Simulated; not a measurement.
# Al_Sr (+1) in a 56-atom cell of SrAl2S4 (Cccm)

How does the lattice of SrAl2S4 (Cccm) respond to Al_Sr at charge +1, and which states lie at the filling edge? The model is a cell of 56 host atoms with 1 Sr taken out and 1 Al put in.

Calculated with an electronic-structure code; plane-wave PAW DFT, PBEsol; relaxation and single points of a defect supercell at fixed charge in a uniform background.

## 1. The starting structure

The cell holds 56 atoms: 7 Sr, 17 Al and 32 S. Its edges and angles: a = 14.695 Å, b = 11.978 Å, c = 11.937 Å, α = 75.8°, β = 52.2°, γ = 52.0°. It derives from SrAl2S4 (space group Cccm). Nearest the centre at fractional (0.875, 0.375, 0.125): Al3 at 0.00 Å, S31 at 3.07 Å, S27 at 3.07 Å, S35 at 3.07 Å, S38 at 3.07 Å, S47 at 3.11 Å, S43 at 3.11 Å, S44 at 3.11 Å. The cell carries charge +1.

The host's dielectric constants go in as inputs: (5.15, 4.65, 4.64) for the electrons alone, (9.32, 8.46, 7.92) with the ions, from a response run on this crystal (DFPT, PBEsol) at that run's own cell.

The cell's shortest repeat is 11.8 Å.

## 2. Relaxing the atoms, PBEsol

Random displacements of about 0.05 Å break the site symmetry at the start, so that the relaxation can reach a distorted minimum if there is one. Forces are taken at one point at (¼, ¼, ¼). The cell holds 1 electron fewer than the neutral one, with a uniform background that keeps it neutral on the whole.

Contents of qp1.relax/input.yaml:

```yaml
crystal:
  lattice:
    - [0.0, 10.36681709, 10.41477452]
    - [5.91708563, 0.0, 10.41477452]
    - [5.91708563, 10.36681709, 0.0]
  atoms:
    - { symbol: Sr, position: [0.375, 0.875, 0.125] }
    - { symbol: Sr, position: [0.375, 0.875, 0.625] }
    - { symbol: Sr, position: [0.875, 0.375, 0.125] }
    - { symbol: Sr, position: [0.875, 0.375, 0.625] }
    - { symbol: Sr, position: [0.125, 0.625, 0.375] }
    - { symbol: Sr, position: [0.125, 0.625, 0.875] }
    - { symbol: Sr, position: [0.625, 0.125, 0.375] }
    - { symbol: Sr, position: [0.625, 0.125, 0.875] }
    - { symbol: Al, position: [0.11860939, 0.88139061, 0.11981368] }
    - { symbol: Al, position: [0.11860939, 0.88139061, 0.61981368] }
    - { symbol: Al, position: [0.61860939, 0.38139061, 0.11981368] }
    - { symbol: Al, position: [0.61860939, 0.38139061, 0.61981368] }
    - { symbol: Al, position: [0.38139061, 0.61860939, 0.38018632] }
    - { symbol: Al, position: [0.38139061, 0.61860939, 0.88018632] }
    - { symbol: Al, position: [0.88139061, 0.11860939, 0.38018632] }
    - { symbol: Al, position: [0.88139061, 0.11860939, 0.88018632] }
    - { symbol: Al, position: [0.36981368, 0.13018632, 0.36860939] }
    - { symbol: Al, position: [0.36981368, 0.13018632, 0.86860939] }
    - { symbol: Al, position: [0.86981368, 0.63018632, 0.36860939] }
    - { symbol: Al, position: [0.86981368, 0.63018632, 0.86860939] }
    - { symbol: Al, position: [0.13018632, 0.36981368, 0.13139061] }
    - { symbol: Al, position: [0.13018632, 0.36981368, 0.63139061] }
    - { symbol: Al, position: [0.63018632, 0.86981368, 0.13139061] }
    - { symbol: Al, position: [0.63018632, 0.86981368, 0.63139061] }
    - { symbol: S, position: [0.32363615, 0.67636385, 0.09106717] }
    - { symbol: S, position: [0.32363615, 0.67636385, 0.59106717] }
    - { symbol: S, position: [0.82363615, 0.17636385, 0.09106717] }
    - { symbol: S, position: [0.82363615, 0.17636385, 0.59106717] }
    - { symbol: S, position: [0.17636385, 0.82363615, 0.40893283] }
    - { symbol: S, position: [0.17636385, 0.82363615, 0.90893283] }
    - { symbol: S, position: [0.67636385, 0.32363615, 0.40893283] }
    - { symbol: S, position: [0.67636385, 0.32363615, 0.90893283] }
    - { symbol: S, position: [0.34106717, 0.15893283, 0.07363615] }
    - { symbol: S, position: [0.34106717, 0.15893283, 0.57363615] }
    - { symbol: S, position: [0.84106717, 0.65893283, 0.07363615] }
    - { symbol: S, position: [0.84106717, 0.65893283, 0.57363615] }
    - { symbol: S, position: [0.15893283, 0.34106717, 0.42636385] }
    - { symbol: S, position: [0.15893283, 0.34106717, 0.92636385] }
    - { symbol: S, position: [0.65893283, 0.84106717, 0.42636385] }
    - { symbol: S, position: [0.65893283, 0.84106717, 0.92636385] }
    - { symbol: S, position: [0.41743096, 0.91743096, 0.33256904] }
    - { symbol: S, position: [0.41743096, 0.91743096, 0.83256904] }
    - { symbol: S, position: [0.91743096, 0.41743096, 0.33256904] }
    - { symbol: S, position: [0.91743096, 0.41743096, 0.83256904] }
    - { symbol: S, position: [0.08256904, 0.08256904, 0.16743096] }
    - { symbol: S, position: [0.08256904, 0.08256904, 0.66743096] }
    - { symbol: S, position: [0.58256904, 0.58256904, 0.16743096] }
    - { symbol: S, position: [0.58256904, 0.58256904, 0.66743096] }
    - { symbol: S, position: [0.08256904, 0.58256904, 0.16743096] }
    - { symbol: S, position: [0.08256904, 0.58256904, 0.66743096] }
    - { symbol: S, position: [0.58256904, 0.08256904, 0.16743096] }
    - { symbol: S, position: [0.58256904, 0.08256904, 0.66743096] }
    - { symbol: S, position: [0.41743096, 0.41743096, 0.33256904] }
    - { symbol: S, position: [0.41743096, 0.41743096, 0.83256904] }
    - { symbol: S, position: [0.91743096, 0.91743096, 0.33256904] }
    - { symbol: S, position: [0.91743096, 0.91743096, 0.83256904] }
  supercell: [1, 1, 1]
  defects: [{ substitution: { at: 2, symbol: Al } }]
total_charge: 1
basis:
  ecutwfc: 420
  xc_grid: 2
hamiltonian:
  xc: pbesol
kpoints:
  mp_grid: { grid: [1, 1, 1], shift: [0.25, 0.25, 0.25] }
scf:
  occupations: { method: fixed }
  max_iter: 80
output:
  forces: true
  charged_corrections: { epsilon: [5.15, 4.65, 4.64], static_epsilon: [9.32, 8.46, 7.92] }
relax:
  f_tol: 0.02
  max_steps: 80
  random_displacement: { amplitude: 0.05, seed: 5272 }
checkpoint:
  write: "../qp1.relax.run"
  compress: false
  write_wavefunctions: true
  write_every: 100000
```

Launch:

```console
> dft run input.yaml --threads 4 --pin off --max-ram 7536MiB --backend cpu --events-out ev --progress --plain --runs-dir out
```

Numbers of over 12 decimals in the logs are rounded to 6 here.

What it wrote:

```text
[... repeated set-up lines and file paths are left out, and long positions are rounded to six places ...]
Engine: dft, aarch64-unknown-linux-gnu
Pseudopotentials: kind: paw
Pseudopotential: Sr, paw, valence charge 10, recommended cutoff 420 eV (normal), Sr.paw
Pseudopotential: Al, paw, valence charge 3, recommended cutoff 420 eV (normal), Al.paw
Pseudopotential: S, paw, valence charge 6, recommended cutoff 420 eV (normal), S.paw
Functional definition: PBEsol
  exchange = pbesol_x
  correlation = pbesol_c
Crystal: 56 atoms, lattice volume = 1277.713 Å³
Basis set: ecut = 420 eV, 24919 PW (Γ), exchange–correlation on 200×162×160 points (8 copies of the dense FFT grid, shifted against one another)
Bands: 212, of which v1, the nominal top of the filled ones, is band 156 counted from 1 (155 counted from 0)
Symmetry: 1 space group operations
k-points: 1
Non-local potential: Sr, projectors of the file, l = 0: 3, l = 1: 2, l = 2: 2
Non-local potential: Al, projectors of the file, l = 0: 2, l = 1: 2, l = 2: 1
Non-local potential: S, projectors of the file, l = 0: 2, l = 1: 2, l = 2: 2
PAW form: soft (Blöchl's): semilocal exchange-correlation on the pseudo side does not see the compensation charge
PAW frozen core: Sr, regenerated for the run's functional, and the local potential with it (the file was generated under x = pbe(κ = 0.804, μ = 0.219515), c = pbe(β = 0.066725))
PAW frozen core: Al, regenerated for the run's functional, and the local potential with it (the file was generated under x = pbe(κ = 0.804, μ = 0.219515), c = pbe(β = 0.066725))
PAW frozen core: S, regenerated for the run's functional, and the local potential with it (the file was generated under x = pbe(κ = 0.804, μ = 0.219515), c = pbe(β = 0.066725))
PAW one-centre angular grid: Sr, 110 points (default); XC on 64 Gauss nodes
PAW one-centre angular grid: Al, 110 points (default); XC on 64 Gauss nodes
PAW one-centre angular grid: S, 110 points (default); XC on 64 Gauss nodes
Initial density: superposition of atomic densities (neutral atoms scaled as one to the charged cell's electrons: chi_scale 0, normalization atom), corrected by the library's trained network
Initial wavefunctions: pseudopotential atomic-orbital guess
Functional: x = pbesol(κ = 0.804, μ = 0.123457), c = pbesol(β = 0.046)
SCF iter   1: F=—  HF=-61761.237962 eV  |F-HF|=—  |Δ(HF+E_count)|=         —  Δρ=6.16e-3  dr2=2.59e0  ethr=1.77e-3  ⟨swp⟩=6.0  Hψ=727  notcnv=0  defer=54
preconditioner: auto → Resta (q_TF=auto, 2.157 Å⁻¹)  ε∞=3.5  [insulator: Δε(μ)=1.100 eV  Ē_g=11.304 eV  n_scr=192 (ndim 8)  ℏωp=17.9 eV  f_vac=0.036  ε∞_Penn≈3.5]
SCF iter   2: F=—  HF=-61760.678156 eV  |F-HF|=—  |Δ(HF+E_count)|=   5.60e-1  Δρ=2.98e-3  dr2=2.71e-1  ethr=8.31e-4  ⟨swp⟩=6.0  Hψ=231  notcnv=0  defer=54
SCF iter   3: F=—  HF=-61760.597037 eV  |F-HF|=—  |Δ(HF+E_count)|=   8.11e-2  Δρ=1.06e-3  dr2=2.32e-2  ethr=8.68e-5  ⟨swp⟩=5.0  Hψ=262  notcnv=0  defer=54
SCF iter   4: F=—  HF=-61760.591299 eV  |F-HF|=—  |Δ(HF+E_count)|=   5.74e-3  Δρ=3.02e-4  dr2=1.64e-3  ethr=7.45e-6  ⟨swp⟩=3.0  Hψ=320  notcnv=0  defer=54
SCF iter   5: F=—  HF=-61760.592331 eV  |F-HF|=—  |Δ(HF+E_count)|=   1.03e-3  Δρ=8.53e-5  dr2=1.89e-4  ethr=5.25e-7  ⟨swp⟩=2.0  Hψ=242  notcnv=0  defer=54
SCF iter   6: F=—  HF=-61760.592359 eV  |F-HF|=—  |Δ(HF+E_count)|=   2.81e-5  Δρ=2.55e-5  dr2=1.63e-5  ethr=6.07e-8  ⟨swp⟩=2.0  Hψ=265  notcnv=0  defer=54
SCF iter   7: F=-61760.592374 eV  HF=-61760.592376 eV  |F-HF|=1.79e-6  |Δ(HF+E_count)|=   1.62e-5  Δρ=1.48e-5  dr2=7.74e-6  ethr=3.21e-9  ⟨swp⟩=4.0  Hψ=677  notcnv=0
SCF 1 converged in 7 iterations: F = -61760.592374 eV  dr2 = 7.74e-6
  greatest PAW one-centre occupation: 0.986 electrons in one spin orbital (limit 2), on the Sr atom at site 0 (counted from 0), in its partial waves of l = 0
relax step   1: F+E_penalty+E_count = -61760.59237382 eV  Δ(F+E_penalty+E_count) = +0.000e0 eV  max|allowed force component| = 1.255e0 eV/Å  Δτ_max = 0.0000 Å  (7 SCF iters, dr2 threshold 1.00e-5 eV, accepted)
[... the SCF cycles and remarks between the steps are left out from here to the last step ...]
relax step   2: F+E_penalty+E_count = -61761.76842358 eV  Δ(F+E_penalty+E_count) = -1.176e0 eV  max|allowed force component| = 5.010e-1 eV/Å  Δτ_max = 0.1942 Å  (5 SCF iters, dr2 threshold 9.84e-5 eV, accepted)
relax step   3: F+E_penalty+E_count = -61762.06115884 eV  Δ(F+E_penalty+E_count) = -2.927e-1 eV  max|allowed force component| = 3.047e-1 eV/Å  Δτ_max = 0.2000 Å  (6 SCF iters, dr2 threshold 1.57e-5 eV, accepted)
relax step   4: F+E_penalty+E_count = -61762.23816115 eV  Δ(F+E_penalty+E_count) = -1.770e-1 eV  max|allowed force component| = 4.834e-1 eV/Å  Δτ_max = 0.2000 Å  (5 SCF iters, dr2 threshold 1.48e-5 eV, accepted)
relax step   5: F+E_penalty+E_count = -61762.40594006 eV  Δ(F+E_penalty+E_count) = -1.678e-1 eV  max|allowed force component| = 4.475e-1 eV/Å  Δτ_max = 0.1967 Å  (5 SCF iters, dr2 threshold 8.64e-5 eV, accepted)
relax step   6: F+E_penalty+E_count = -61762.54731864 eV  Δ(F+E_penalty+E_count) = -1.414e-1 eV  max|allowed force component| = 2.443e-1 eV/Å  Δτ_max = 0.1952 Å  (5 SCF iters, dr2 threshold 1.00e-4 eV, accepted)
relax step   7: F+E_penalty+E_count = -61762.67155775 eV  Δ(F+E_penalty+E_count) = -1.242e-1 eV  max|allowed force component| = 1.922e-1 eV/Å  Δτ_max = 0.2000 Å  (6 SCF iters, dr2 threshold 1.78e-5 eV, accepted)
relax step   8: F+E_penalty+E_count = -61762.72594686 eV  Δ(F+E_penalty+E_count) = -5.439e-2 eV  max|allowed force component| = 1.549e-1 eV/Å  Δτ_max = 0.1949 Å  (6 SCF iters, dr2 threshold 1.10e-5 eV, accepted)
relax step   9: F+E_penalty+E_count = -61762.74751694 eV  Δ(F+E_penalty+E_count) = -2.157e-2 eV  max|allowed force component| = 2.193e-1 eV/Å  Δτ_max = 0.2000 Å  (6 SCF iters, dr2 threshold 1.48e-5 eV, accepted)
relax step  10: F+E_penalty+E_count = -61762.77263284 eV  Δ(F+E_penalty+E_count) = -2.512e-2 eV  max|allowed force component| = 6.885e-2 eV/Å  Δτ_max = 0.0563 Å  (5 SCF iters, dr2 threshold 3.12e-5 eV, accepted)
relax step  11: F+E_penalty+E_count = -61762.78239064 eV  Δ(F+E_penalty+E_count) = -9.758e-3 eV  max|allowed force component| = 2.367e-2 eV/Å  Δτ_max = 0.0529 Å  (6 SCF iters, dr2 threshold 4.67e-7 eV, accepted)
SCF iter   1: F=—  HF=-61762.784339 eV  |F-HF|=—  |Δ(HF+E_count)|=         —  Δρ=7.09e-4  dr2=6.36e-3  ethr=2.06e-5  ⟨swp⟩=6.0  Hψ=402  notcnv=0  defer=54
SCF iter   2: F=—  HF=-61762.783342 eV  |F-HF|=—  |Δ(HF+E_count)|=   9.97e-4  Δρ=3.79e-4  dr2=1.59e-3  ethr=2.04e-6  ⟨swp⟩=2.0  Hψ=369  notcnv=0  defer=54
SCF iter   3: F=—  HF=-61762.783056 eV  |F-HF|=—  |Δ(HF+E_count)|=   2.85e-4  Δρ=5.95e-5  dr2=4.82e-5  ethr=5.10e-7  ⟨swp⟩=3.0  Hψ=314  notcnv=0  defer=54
SCF iter   4: F=—  HF=-61762.784054 eV  |F-HF|=—  |Δ(HF+E_count)|=   9.98e-4  Δρ=1.43e-5  dr2=3.20e-6  ethr=1.54e-8  ⟨swp⟩=2.0  Hψ=256  notcnv=0  defer=54
SCF iter   5: F=—  HF=-61762.784055 eV  |F-HF|=—  |Δ(HF+E_count)|=   1.15e-6  Δρ=4.28e-6  dr2=4.01e-7  ethr=1.02e-9  ⟨swp⟩=2.0  Hψ=314  notcnv=0  defer=54
SCF iter   6: F=-61762.784055 eV  HF=-61762.784055 eV  |F-HF|=1.02e-8  |Δ(HF+E_count)|=   1.42e-7  Δρ=1.46e-6  dr2=6.23e-8  ethr=3.21e-11  ⟨swp⟩=5.0  Hψ=693  notcnv=0
SCF 12 converged in 6 iterations: F = -61762.784055 eV  dr2 = 6.23e-8
relax step  12: F+E_penalty+E_count = -61762.78405530 eV  Δ(F+E_penalty+E_count) = -1.665e-3 eV  max|allowed force component| = 1.737e-2 eV/Å  Δτ_max = 0.0213 Å  (6 SCF iters, accepted)
NSCF: frozen V_eff on 1 k-points
the band table was solved once a step of the walk had ended and its energy, with any forces and stress, was formed, with the checks that follow a solve (1191 applications of the Hamiltonian). They found nothing against the state; [...]
SCF converged after 6 iterations
Free energy (F): -61762.784055 eV
Harris-Foulkes:  -61762.784055 eV  (|F-HF|=1.02e-8)
Internal energy: -61762.784055 eV  (E = F + TS)
E sigma→0 (E₀):  -61762.784055 eV
Fermi energy:    4.392464 eV
--- Per-component energies (eV) ---
  E_band       = -920.230677
  E_kinetic    = 5545.301657
  E_local      = -9870.205238  (includes V_loc(G=0)·N_el)
  E_nonlocal   = 2507.162193
  E_hartree    = 2922.848629
  E_xc         = -4957.050570
  E_vxc        = -4434.915903  (∫ρ·V_xc dr)
  E_paw        = -44936.588019  (= ΣΔE_a)
  E_vpaw       = -513.270626  (= ΣTr[D̂ρ^β])
  E_aug_tail   = -0.000000  (compensation charges beyond the density's cutoff)
  E_ewald      = -12977.500880
  E_core_change = 3.248173  (= ΣΔE_core)
  E_smearing   = -0.000000  (= −TS)
  E_closure    = 0.000000  (closes the sum)
  E_deformation_potential = 12.061850  (in the stress; not in F)
  Σ components = -61762.784055   (vs F -61762.784055, Δ=0.00e0)
--- Forces (eV/Å), atoms counted from 1 ---
  atom   1  Sr     0.00722889     0.01012427    -0.00213884
  atom   2  Sr     0.00361688    -0.01133421    -0.00100810
  atom   3  Al    -0.00735224    -0.00606203    -0.00123246
  [... 17 atoms left out ...]
  atom  21  Al    -0.00744804     0.00095790    -0.00131723
  [... 5 atoms left out ...]
  atom  27  S     -0.00262867    -0.00663044    -0.00266125
  [... 3 atoms left out ...]
  atom  31  S      0.00275411     0.00255910    -0.00448434
  [... 3 atoms left out ...]
  atom  35  S      0.00902468    -0.00510541     0.01361620
  [... 2 atoms left out ...]
  atom  38  S      0.00025806    -0.00359659     0.00122014
  [... 4 atoms left out ...]
  atom  43  S      0.00290327    -0.00374962    -0.00486083
  atom  44  S      0.00027341    -0.00258681     0.01250962
  atom  45  S     -0.00425772     0.00307191    -0.00327985
  [... 1 atom left out ...]
  atom  47  S     -0.00224852     0.00168250     0.00411454
  [... 9 atoms left out ...]
  max |Σ_I F_I| component: 1.96e-4 eV/Å
--- Charged-cell corrections in eV (Makov–Payne, q = +1.000 e, ε = [9.320, 8.460, 7.920]) ---
  F (periodic)     = -61762.784055  (uncorrected; the corrections below are reported, never added to it)
  E_corr1          = +0.223219  (monopole, q²α_M/2ε̄L, of the cell on which ε is isotropic)
  F Makov-Payne    = -61762.560836  (F + E_corr1; no measured alignment; for a localised charge, not one spread in a band: unchecked)
  no potential alignment in this run, which stands beside a crystal: run the host's input off dft write-host-input, and read the two finished runs by dft place-levels (neither reads a slab, a wire or a sheet, whose cell leaves a vacuum)
--- Band table (eV) ---
  k-point 0: bands = ["-29.2585", "-29.2578", "-29.2138", "-29.1704", [... 204 left out ...] "10.5003", "10.5108", "10.5764", "10.6178"]
--- Relaxed structure (12 steps of the walk, 12 accepted, 0 SCFs on fresh bases) ---
  F+E_penalty+E_count = -61762.78405530 eV   max|allowed force component| = 1.737e-2 eV/Å
  atoms:
    - { symbol: Sr, position: [0.355696, 0.894382, 0.133801] }
    - { symbol: Sr, position: [0.380278, 0.869553, 0.631043] }
    - { symbol: Al, position: [0.810103, 0.438796, 0.062772] }
    [... 17 atoms left out ...]
    - { symbol: Al, position: [0.122314, 0.369012, 0.132095] }
    [... 5 atoms left out ...]
    - { symbol: S, position: [0.829792, 0.222155, 0.080626] }
    [... 3 atoms left out ...]
    - { symbol: S, position: [0.671254, 0.332116, 0.409860] }
    [... 3 atoms left out ...]
    - { symbol: S, position: [0.829160, 0.616888, 0.081971] }
    [... 2 atoms left out ...]
    - { symbol: S, position: [0.158714, 0.338287, 0.923154] }
    [... 4 atoms left out ...]
    - { symbol: S, position: [0.912144, 0.418765, 0.335555] }
    - { symbol: S, position: [0.911029, 0.425747, 0.820202] }
    - { symbol: S, position: [0.084535, 0.084489, 0.162366] }
    [... 1 atom left out ...]
    - { symbol: S, position: [0.568017, 0.593727, 0.162473] }
    [... 9 atoms left out ...]
```

Run time: 1.9 min. Hardware: 4 threads of Arm Neoverse V1, shared host; peak memory 1.8 GiB.

Relaxation path:

```tsv
step	energy less that of the first step (eV)	largest force component (eV/Å)
1	0.0000	1.2546
2	-1.1761	0.5010
3	-1.4688	0.3047
4	-1.6458	0.4834
5	-1.8136	0.4475
6	-1.9549	0.2443
7	-2.0792	0.1922
8	-2.1336	0.1549
9	-2.1551	0.2193
10	-2.1803	0.0689
11	-2.1900	0.0237
12	-2.1917	0.0174
```

The atoms that moved most (Å, from the sites as typed, ahead of the random displacement, the mean shift of all atoms taken out):

```tsv
atom	dx	dy	dz	length
Al3	0.004	-1.312	-0.009	1.312
S35	-0.205	-0.031	-0.559	0.596
S27	0.204	-0.039	0.544	0.582
S51	-0.125	0.204	-0.095	0.257
S56	0.122	0.203	0.092	0.255
Al23	-0.019	0.056	-0.196	0.205
S47	0.031	-0.197	-0.033	0.202
Al16	0.023	0.048	0.188	0.195
```

The largest force component ends at 0.0174 eV/Å, within the tolerance of 0.02 eV/Å. The energy fell by 2.19 eV, counted from the randomly displaced start.

Neighbours of Al3 at the end:

```tsv
atom	distance (Å)
S47	2.296
S44	2.298
S35	2.395
S27	2.396
Al11	3.071
Al20	3.073
S31	3.636
S38	3.659
```

[end of part 1 of 2]

[Logs are printed without paths, hosts, clocks, repeated set-up lines and the standing remarks that a program may print on its own settings, such as how far it seeks lower states.]

[Hosts, paths, dates, database ids (printed as entryN), source tags and the programs' standing remarks are cut or masked in the printed files.]

[A defect's name tells the site on which it was built; relaxed atoms can leave that site.]

[For some hosts the program warned that the k-mesh of the response run may be too coarse for force constants and the static dielectric constant; such warnings are not shown here.]
